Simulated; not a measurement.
## Straining Germanium (Fd-3m, 2 atoms a cell): density functionals against G0W0

Aim: how the gap of Germanium (Fd-3m, 2 atoms a cell) follows strain, by a semilocal functional, a hybrid and G0W0.

Calculated with an electronic-structure code; a semilocal functional, HSE06 and G0W0, plane waves, PAW.

This is a report of a sequence of runs, with most program output left out.

**1. Starting point**

The structure is cubic, space group Fd-3m (No. 227). The conventional cell has a = 5.658 Å, b = 5.658 Å, c = 5.658 Å, α = 90.00°, β = 90.00°, γ = 90.00°. Nearest to Ge lie 4 Ge at 2.45 Å.

The start is a cell from the Crystallography Open Database.

**2. Unstrained: relaxing the ions**

Gaps follow bond lengths, so the structure is brought to rest first.

This step: DFT, r2SCAN, plane waves, PAW; PAW set soft_1.

Input file input.yaml:

```yaml
crystal:
  lattice:
    - [0.0, 2.82891, 2.82891]
    - [2.82891, 0.0, 2.82891]
    - [2.82891, 2.82891, 0.0]
  atoms:
    - { symbol: Ge, position: [0.0, 0.0, 0.0] }
    - { symbol: Ge, position: [0.25, 0.25, 0.25] }
kpoints:
  mp_grid: { grid: [6, 6, 6] }
hamiltonian:
  xc: r2scan
  pseudopotentials: { kind: paw, paw: { folder: soft_1 } }
scf:
  occupations: { method: fermi_dirac, width: 0.02 }
relax:
  f_tol: 0.01
```

Run with:

```bash
$ dft run input.yaml --threads 3 --pin off --max-ram 92160MiB --backend cuda --events-out ev --progress --plain --runs-dir out --devices 1 --max-vram 13GiB
```

Run time: 10 s. Hardware: 1 × NVIDIA H100 80GB HBM3 (shared by 6 runs) with 3 threads of AMD EPYC 7R13 (Zen 3), shared host; peak memory 0.93 GiB; 3.2 s of CPU time.

The forces vanish from the start, and no atom moves.

**3. Unstrained: r2SCAN**

The meta-GGA depends on the orbitals through the kinetic-energy density, which usually opens the gap somewhat.

input.yaml, the sections that differ from step 2:

```yaml
kpoints:
  mp_grid: { grid: [8, 8, 8] }
  band_path:
    path:
      - [0.0, 0.0, 0.0]
      - [0.5, 0.0, 0.5]
      - [0.625, 0.25, 0.625]
      - [0.375, 0.375, 0.75]
      - [0.5, 0.5, 0.5]
      - [0.5, 0.25, 0.75]
    npoints: 1
scf:
  occupations: { method: fermi_dirac, width: 0.02 }
  n_extra_bands: 4
output:
  eigenvalues: true
  forces: true
  stress: true
# crystal, hamiltonian: as in step 2
# relax: removed
```

The job ended after 5 s (1 × NVIDIA H100 80GB HBM3 (shared by 6 runs) with 3 threads; peak memory 0.93 GiB).

Numbers from this step:

| Item | Value |
| --- | --- |
| pressure | 0.5423 GPa |
| gap | 0.4423 eV |
| valence top at | Γ |
| conduction bottom at | Γ |
| least direct gap | 0.4423 eV |

The gap is direct, at Γ.

**4. Unstrained: G0W0**

G0W0 replaces the xc potential by the self-energy, built once from these orbitals. Only a window of levels is corrected, while the sums run over the empty bands that the input names. This step takes PAW set soft_1 files.

This step: G0W0 on r2SCAN, plane waves, PAW; PAW set soft_1.

input.yaml, the sections that differ from step 3:

```yaml
kpoints:
  mp_grid: { grid: [6, 6, 6] }
scf:
  occupations: { method: fixed }
gw:
  n_empty_bands: 170
  ecut_chi: 140
  qp_bands: [v2, c2]
  qp_kpoints: band_edges
  screening: { model: contour_deformation }
# crystal, hamiltonian: as in step 3
# output: removed
```

It took 23 s on 1 × NVIDIA H100 80GB HBM3 (shared by 6 runs) with 3 threads; peak memory 1.2 GiB; 26 s of CPU time.

Numbers from this step:

* bands summed: 184
* RPA ε∞ on this mesh (eigenvalues): 90.46, 90.46, 90.46
* plane waves in the screening matrix: 169
* q-points in the mesh: 216
* G0W0 gap on the mesh: 0.7768 eV
* k of the valence top: 0, 0, 0
* k of the conduction bottom: 0, 0, -0.5
* starting gap on the mesh: 0.4437 eV
* Z at the valence top: 0.7667
* Z at the conduction bottom: 0.7713
* least direct G0W0 gap on the computed points: 0.9129 eV

The gap on the mesh goes from 0.44 eV to 0.78 eV, a correction of +0.33 eV, though a band edge has moved to another state.

**5. Unstrained: HSE06**

HSE06 mixes in a quarter of exact exchange at short range. Exchange couples all pairs of k points, which makes a full band path dear, so levels are read on the mesh and at chosen points.

This step: DFT, HSE06, plane waves, PAW; PAW set soft_1.

Input file input.yaml:

```yaml
crystal:
  lattice:
    - [0.0, 2.82891, 2.82891]
    - [2.82891, 0.0, 2.82891]
    - [2.82891, 2.82891, 0.0]
  atoms:
    - { symbol: Ge, position: [0.0, 0.0, 0.0] }
    - { symbol: Ge, position: [0.25, 0.25, 0.25] }
kpoints:
  mp_grid: { grid: [4, 4, 4] }
  band_path:
    path:
      - [0.0, 0.0, 0.0]
      - [0.5, 0.0, 0.5]
      - [0.625, 0.25, 0.625]
      - [0.375, 0.375, 0.75]
      - [0.5, 0.5, 0.5]
      - [0.5, 0.25, 0.75]
    npoints: 1
hamiltonian:
  xc: hse06
  pseudopotentials: { kind: paw, paw: { folder: soft_1 } }
scf:
  occupations: { method: fixed }
  n_extra_bands: 4
output:
  eigenvalues: true
```

Run time: 16 s. Hardware: 1 × NVIDIA H100 80GB HBM3 (shared by 6 runs) with 3 threads; peak memory 1.1 GiB; 11 s of CPU time.

Numbers from this step:

| Quantity | Value |
| --- | --- |
| gap | 0.8749 eV |
| valence top at | Γ |
| conduction bottom at | L |
| least direct gap | 0.9517 eV |
| exact-exchange fraction | 0.25 |

The gap stands +0.43 eV against r2SCAN, and the conduction bottom moves to (0.500, 0.500, 0.500).

**6. Hydrostatic +1.5 %: relaxing the ions**

This step: DFT, r2SCAN, plane waves, PAW; PAW set soft_1.

The cell differs from the one that the last finished run ended in (a 4.001 → 4.061 Å, b 4.001 → 4.061 Å, c 4.001 → 4.061 Å).

Input file input.yaml:

```yaml
crystal:
  lattice:
    - [0.0, 2.87134365, 2.87134365]
    - [2.87134365, 0.0, 2.87134365]
    - [2.87134365, 2.87134365, 0.0]
  atoms:
    - { symbol: Ge, position: [0.0, 0.0, 0.0] }
    - { symbol: Ge, position: [0.25, 0.25, 0.25] }
kpoints:
  mp_grid: { grid: [6, 6, 6] }
hamiltonian:
  xc: r2scan
  pseudopotentials: { kind: paw, paw: { folder: soft_1 } }
scf:
  occupations: { method: fermi_dirac, width: 0.02 }
relax:
  f_tol: 0.01
```

The job ended after 10 s (1 × NVIDIA H100 80GB HBM3 (shared by 6 runs) with 3 threads; peak memory 0.92 GiB; 3.5 s of CPU time).

The forces vanish from the start, and no atom moves.

**7. Hydrostatic +1.5 %: r2SCAN**

input.yaml, the sections that differ from step 6:

```yaml
kpoints:
  mp_grid: { grid: [8, 8, 8] }
  band_path:
    path:
      - [0.0, 0.0, 0.0]
      - [0.5, 0.0, 0.5]
      - [0.625, 0.25, 0.625]
      - [0.375, 0.375, 0.75]
      - [0.5, 0.5, 0.5]
      - [0.5, 0.25, 0.75]
    npoints: 1
scf:
  occupations: { method: fermi_dirac, width: 0.02 }
  n_extra_bands: 4
output:
  eigenvalues: true
  forces: true
  stress: true
  write_density: true
  write_potential: true
  elf: true
  volumetric_format: npy
# crystal, hamiltonian: as in step 6
# relax: removed
```

It took 7.8 s on 1 × NVIDIA H100 80GB HBM3 (shared by 6 runs) with 3 threads; peak memory 0.94 GiB; 4.5 s of CPU time.

This step gave:

| Quantity | Value |
| --- | --- |
| pressure | -2.375 GPa |
| gap | 0.01318 eV |
| valence top at | Γ |
| conduction bottom at | Γ |
| least direct gap | 0.01318 eV |

At this level the gap is all but closed.

**8. Hydrostatic -1.0 %: relaxing the ions**

The cell differs from the one that the last finished run ended in (a 4.061 → 3.961 Å, b 4.061 → 3.961 Å, c 4.061 → 3.961 Å).

Input file input.yaml:

```yaml
crystal:
  lattice:
    - [0.0, 2.8006209, 2.8006209]
    - [2.8006209, 0.0, 2.8006209]
    - [2.8006209, 2.8006209, 0.0]
  atoms:
    - { symbol: Ge, position: [0.0, 0.0, 0.0] }
    - { symbol: Ge, position: [0.25, 0.25, 0.25] }
kpoints:
  mp_grid: { grid: [6, 6, 6] }
hamiltonian:
  xc: r2scan
  pseudopotentials: { kind: paw, paw: { folder: soft_1 } }
scf:
  occupations: { method: fermi_dirac, width: 0.02 }
relax:
  f_tol: 0.01
```

It took 5 s on 1 × NVIDIA H100 80GB HBM3 (shared by 6 runs) with 3 threads; peak memory 0.92 GiB.

The forces vanish from the start, and no atom moves.

**9. Hydrostatic -1.0 %: r2SCAN**

input.yaml, the sections that differ from step 8:

```yaml
kpoints:
  mp_grid: { grid: [8, 8, 8] }
  band_path:
    path:
      - [0.0, 0.0, 0.0]
      - [0.5, 0.0, 0.5]
      - [0.625, 0.25, 0.625]
      - [0.375, 0.375, 0.75]
      - [0.5, 0.5, 0.5]
      - [0.5, 0.25, 0.75]
    npoints: 1
scf:
  occupations: { method: fermi_dirac, width: 0.02 }
  n_extra_bands: 4
output:
  eigenvalues: true
  forces: true
  stress: true
# crystal, hamiltonian: as in step 8
# relax: removed
```

Wall time 4.5 s (1 × NVIDIA H100 80GB HBM3 (shared by 6 runs) with 3 threads); peak memory 0.93 GiB.

Numbers from this step:

```yaml
pressure: 2.957 GPa
gap: 0.5691 eV
valence_top_at: Γ
conduction_bottom_at: L
least_direct_gap: 0.7393 eV
```

The gap is indirect, with the least direct gap 0.17 eV higher.

**10. Hydrostatic -1.0 %: G0W0**

This step: G0W0 on r2SCAN, plane waves, PAW; PAW set soft_1.

input.yaml, the sections that differ from step 9:

```yaml
kpoints:
  mp_grid: { grid: [6, 6, 6] }
scf:
  occupations: { method: fixed }
gw:
  n_empty_bands: 170
  ecut_chi: 140
  qp_bands: [v2, c2]
  qp_kpoints: band_edges
  screening: { model: contour_deformation }
# crystal, hamiltonian: as in step 9
# output: removed
```

Run time: 14 s. Hardware: 1 × NVIDIA H100 80GB HBM3 (shared by 6 runs) with 3 threads; peak memory 1.2 GiB.

Numbers from this step:

```yaml
bands_summed: 184
rpa_eps_infinity_on_this_mesh_eigenvalues: 36.18, 36.18, 36.18
plane_waves_in_the_screening_matrix: 169
g0w0_gap_on_the_mesh: 0.9215 eV
k_of_the_valence_top: 0, 0, 0
k_of_the_conduction_bottom: 0, 0, -0.5
starting_gap_on_the_mesh: 0.5684 eV
least_direct_g0w0_gap_on_the_computed_points: 1.255 eV
```

The gap on the mesh goes from 0.57 eV to 0.92 eV, a correction of +0.35 eV. Between the two edge states, bare exchange in place of the xc potential would open the gap by 4.67 eV, and correlation takes back 4.32 eV.

**11. Hydrostatic -1.0 %: HSE06**

This step: DFT, HSE06, plane waves, PAW; PAW set soft_1.

Input file input.yaml:

```yaml
crystal:
  lattice:
    - [0.0, 2.8006209, 2.8006209]
    - [2.8006209, 0.0, 2.8006209]
    - [2.8006209, 2.8006209, 0.0]
  atoms:
    - { symbol: Ge, position: [0.0, 0.0, 0.0] }
    - { symbol: Ge, position: [0.25, 0.25, 0.25] }
kpoints:
  mp_grid: { grid: [4, 4, 4] }
  band_path:
    path:
      - [0.0, 0.0, 0.0]
      - [0.5, 0.0, 0.5]
      - [0.625, 0.25, 0.625]
      - [0.375, 0.375, 0.75]
      - [0.5, 0.5, 0.5]
      - [0.5, 0.25, 0.75]
    npoints: 1
hamiltonian:
  xc: hse06
  pseudopotentials: { kind: paw, paw: { folder: soft_1 } }
scf:
  occupations: { method: fixed }
  n_extra_bands: 4
output:
  eigenvalues: true
```

It took 11 s on 1 × NVIDIA H100 80GB HBM3 (shared by 6 runs) with 3 threads; peak memory 1.1 GiB; 13 s of CPU time.

Numbers from this step:

* gap: 0.9863 eV
* valence top at: Γ
* conduction bottom at: L
* least direct gap: 1.268 eV

The gap stands +0.42 eV against r2SCAN.

**12. Uniaxial along z -2.0 %: relaxing the ions**

This step: DFT, r2SCAN, plane waves, PAW; PAW set soft_1.

The cell differs from the one that the last finished run ended in (c 3.961 → 4.001 Å, α 60.0 → 59.7°, β 60.0 → 59.7°, γ 60.0 → 60.7°).

Input file input.yaml:

```yaml
crystal:
  lattice:
    - [0.0, 2.82891, 2.7723318]
    - [2.82891, 0.0, 2.7723318]
    - [2.82891, 2.82891, 0.0]
  atoms:
    - { symbol: Ge, position: [0.0, 0.0, 0.0] }
    - { symbol: Ge, position: [0.25, 0.25, 0.25] }
kpoints:
  mp_grid: { grid: [6, 6, 6] }
hamiltonian:
  xc: r2scan
  pseudopotentials: { kind: paw, paw: { folder: soft_1 } }
scf:
  occupations: { method: fermi_dirac, width: 0.02 }
relax:
  f_tol: 0.01
output:
  write_density: true
  write_potential: true
  elf: true
  volumetric_format: npy
```

Run time: 9.8 s. Hardware: 1 × NVIDIA H100 80GB HBM3 (shared by 6 runs) with 3 threads; peak memory 0.96 GiB; 8.3 s of CPU time.

The forces vanish from the start, and no atom moves.

**13. Uniaxial along z -2.0 %: r2SCAN**

input.yaml, the sections that differ from step 12:

```yaml
kpoints:
  mp_grid: { grid: [8, 8, 8] }
  band_path:
    path:
      - [0.0, 0.0, 0.0]
      - [0.5, 0.0, 0.5]
      - [0.625, 0.25, 0.625]
      - [0.375, 0.375, 0.75]
      - [0.5, 0.5, 0.5]
      - [0.5, 0.25, 0.75]
    npoints: 1
scf:
  occupations: { method: fermi_dirac, width: 0.02 }
  n_extra_bands: 4
output:
  eigenvalues: true
  forces: true
  stress: true
  write_density: true
  write_potential: true
  elf: true
  volumetric_format: npy
# crystal, hamiltonian: as in step 12
# relax: removed
```

It took 7.4 s on 1 × NVIDIA H100 80GB HBM3 (shared by 6 runs) with 3 threads; peak memory 0.95 GiB; 8 s of CPU time.

Numbers from this step:

```
pressure             : 2.119 GPa
gap                  : 0.4162 eV
valence top at       : Γ
conduction bottom at : L
least direct gap     : 0.5269 eV
```

The gap is indirect, with the least direct gap 0.11 eV higher.

**14. Uniaxial along z -2.0 %: G0W0**

This step: G0W0 on r2SCAN, plane waves, PAW; PAW set soft_1.

input.yaml, the sections that differ from step 13:

```yaml
kpoints:
  mp_grid: { grid: [6, 6, 6] }
scf:
  occupations: { method: fixed }
gw:
  n_empty_bands: 170
  ecut_chi: 140
  qp_bands: [v2, c2]
  qp_kpoints: band_edges
  screening: { model: contour_deformation }
# crystal, hamiltonian: as in step 13
# output: removed
```

It took 30 s on 1 × NVIDIA H100 80GB HBM3 (shared by 6 runs) with 3 threads; peak memory 1.4 GiB; 48 s of CPU time.

Numbers from this step:

* bands summed: 184
* RPA ε∞ on this mesh (eigenvalues): 40.07, 40.07, 62.16
* plane waves in the screening matrix: 169
* G0W0 gap on the mesh: 0.7548 eV
* k of the valence top: 0, 0, 0
* k of the conduction bottom: 0, 0, -0.5
* starting gap on the mesh: 0.4157 eV
* least direct G0W0 gap on the computed points: 1.028 eV

The gap on the mesh goes from 0.42 eV to 0.75 eV, a correction of +0.34 eV. Between the two edge states, bare exchange in place of the xc potential would open the gap by 4.61 eV, and correlation takes back 4.27 eV.

**15. Uniaxial along z -2.0 %: HSE06**

This step: DFT, HSE06, plane waves, PAW; PAW set soft_1.

Input file input.yaml:

```yaml
crystal:
  lattice:
    - [0.0, 2.82891, 2.7723318]
    - [2.82891, 0.0, 2.7723318]
    - [2.82891, 2.82891, 0.0]
  atoms:
    - { symbol: Ge, position: [0.0, 0.0, 0.0] }
    - { symbol: Ge, position: [0.25, 0.25, 0.25] }
kpoints:
  mp_grid: { grid: [4, 4, 4] }
  band_path:
    path:
      - [0.0, 0.0, 0.0]
      - [0.5, 0.0, 0.5]
      - [0.625, 0.25, 0.625]
      - [0.375, 0.375, 0.75]
      - [0.5, 0.5, 0.5]
      - [0.5, 0.25, 0.75]
    npoints: 1
hamiltonian:
  xc: hse06
  pseudopotentials: { kind: paw, paw: { folder: soft_1 } }
scf:
  occupations: { method: fixed }
  n_extra_bands: 4
output:
  eigenvalues: true
```

Wall time 8.6 s (1 × NVIDIA H100 80GB HBM3 (shared by 6 runs) with 3 threads); peak memory 1.1 GiB.

This step gave:

```yaml
gap: 0.8315 eV
valence_top_at: Γ
conduction_bottom_at: L
least_direct_gap: 1.050 eV
```

The gap stands +0.42 eV against r2SCAN.

**16. Biaxial in xy -1.5 %: relaxing the ions**

This step: DFT, r2SCAN, plane waves, PAW; PAW set soft_1.

The cell differs from the one that the last finished run ended in (a 3.961 → 3.971 Å, b 3.961 → 3.971 Å, c 4.001 → 3.941 Å, α 59.7 → 60.3°, β 59.7 → 60.3°, γ 60.7 → 59.5°).

Input file input.yaml:

```yaml
crystal:
  lattice:
    - [0.0, 2.78647635, 2.82891]
    - [2.78647635, 0.0, 2.82891]
    - [2.78647635, 2.78647635, 0.0]
  atoms:
    - { symbol: Ge, position: [0.0, 0.0, 0.0] }
    - { symbol: Ge, position: [0.25, 0.25, 0.25] }
kpoints:
  mp_grid: { grid: [6, 6, 6] }
hamiltonian:
  xc: r2scan
  pseudopotentials: { kind: paw, paw: { folder: soft_1 } }
scf:
  occupations: { method: fermi_dirac, width: 0.02 }
relax:
  f_tol: 0.01
```

Wall time 6.2 s (1 × NVIDIA H100 80GB HBM3 (shared by 6 runs) with 3 threads); peak memory 0.93 GiB; 4.7 s of CPU time.

The forces vanish from the start, and no atom moves.

**17. Biaxial in xy -1.5 %: r2SCAN**

input.yaml, the sections that differ from step 16:

```yaml
kpoints:
  mp_grid: { grid: [8, 8, 8] }
  band_path:
    path:
      - [0.0, 0.0, 0.0]
      - [0.5, 0.0, 0.5]
      - [0.625, 0.25, 0.625]
      - [0.375, 0.375, 0.75]
      - [0.5, 0.5, 0.5]
      - [0.5, 0.25, 0.75]
    npoints: 1
scf:
  occupations: { method: fermi_dirac, width: 0.02 }
  n_extra_bands: 4
output:
  eigenvalues: true
  forces: true
  stress: true
# crystal, hamiltonian: as in step 16
# relax: removed
```

Wall time 9.4 s (1 × NVIDIA H100 80GB HBM3 (shared by 6 runs) with 3 threads); peak memory 0.92 GiB.

Numbers from this step:

- pressure: 2.961 GPa
- gap: 0.5212 eV
- valence top at: Γ
- conduction bottom at: L
- least direct gap: 0.6947 eV

The gap is indirect, with the least direct gap 0.17 eV higher.

**18. Biaxial in xy -1.5 %: G0W0**

This step: G0W0 on r2SCAN, plane waves, PAW; PAW set soft_1.

input.yaml, the sections that differ from step 17:

```yaml
kpoints:
  mp_grid: { grid: [6, 6, 6] }
scf:
  occupations: { method: fixed }
gw:
  n_empty_bands: 170
  ecut_chi: 140
  qp_bands: [v2, c2]
  qp_kpoints: band_edges
  screening: { model: contour_deformation }
# crystal, hamiltonian: as in step 17
# output: removed
```

Run time: 23 s. Hardware: 1 × NVIDIA H100 80GB HBM3 (shared by 6 runs) with 3 threads; peak memory 1.4 GiB; 33 s of CPU time.

This step gave:

- bands summed: 184
- RPA ε∞ on this mesh (eigenvalues): 32.04, 39.28, 39.28
- plane waves in the screening matrix: 169
- G0W0 gap on the mesh: 0.8733 eV
- k of the valence top: 0, 0, 0
- k of the conduction bottom: 0, 0, -0.5
- starting gap on the mesh: 0.5205 eV
- least direct G0W0 gap on the computed points: 1.210 eV

The gap on the mesh goes from 0.52 eV to 0.87 eV, a correction of +0.35 eV. Between the two edge states, bare exchange in place of the xc potential would open the gap by 4.66 eV, and correlation takes back 4.31 eV.

(Continued in part 2 of 2.)

[Paths, hosts, dates, memory and timing lines, banners, echoed tables and standing remarks are left out of the program output.]

[Logs are printed without paths, hosts, clocks, repeated set-up lines and the standing remarks that a program may print on its own settings, such as how far it seeks lower states.]

[Runs of the session that timed out or met a known fault of the program may be left out.]

[Cells called generated may have been cut or substituted from an entry of the Crystallography Open Database or the Materials Project.]

[Hosts, paths, dates, database ids (printed as entryN), source tags and the programs' standing remarks are cut or masked in the printed files.]
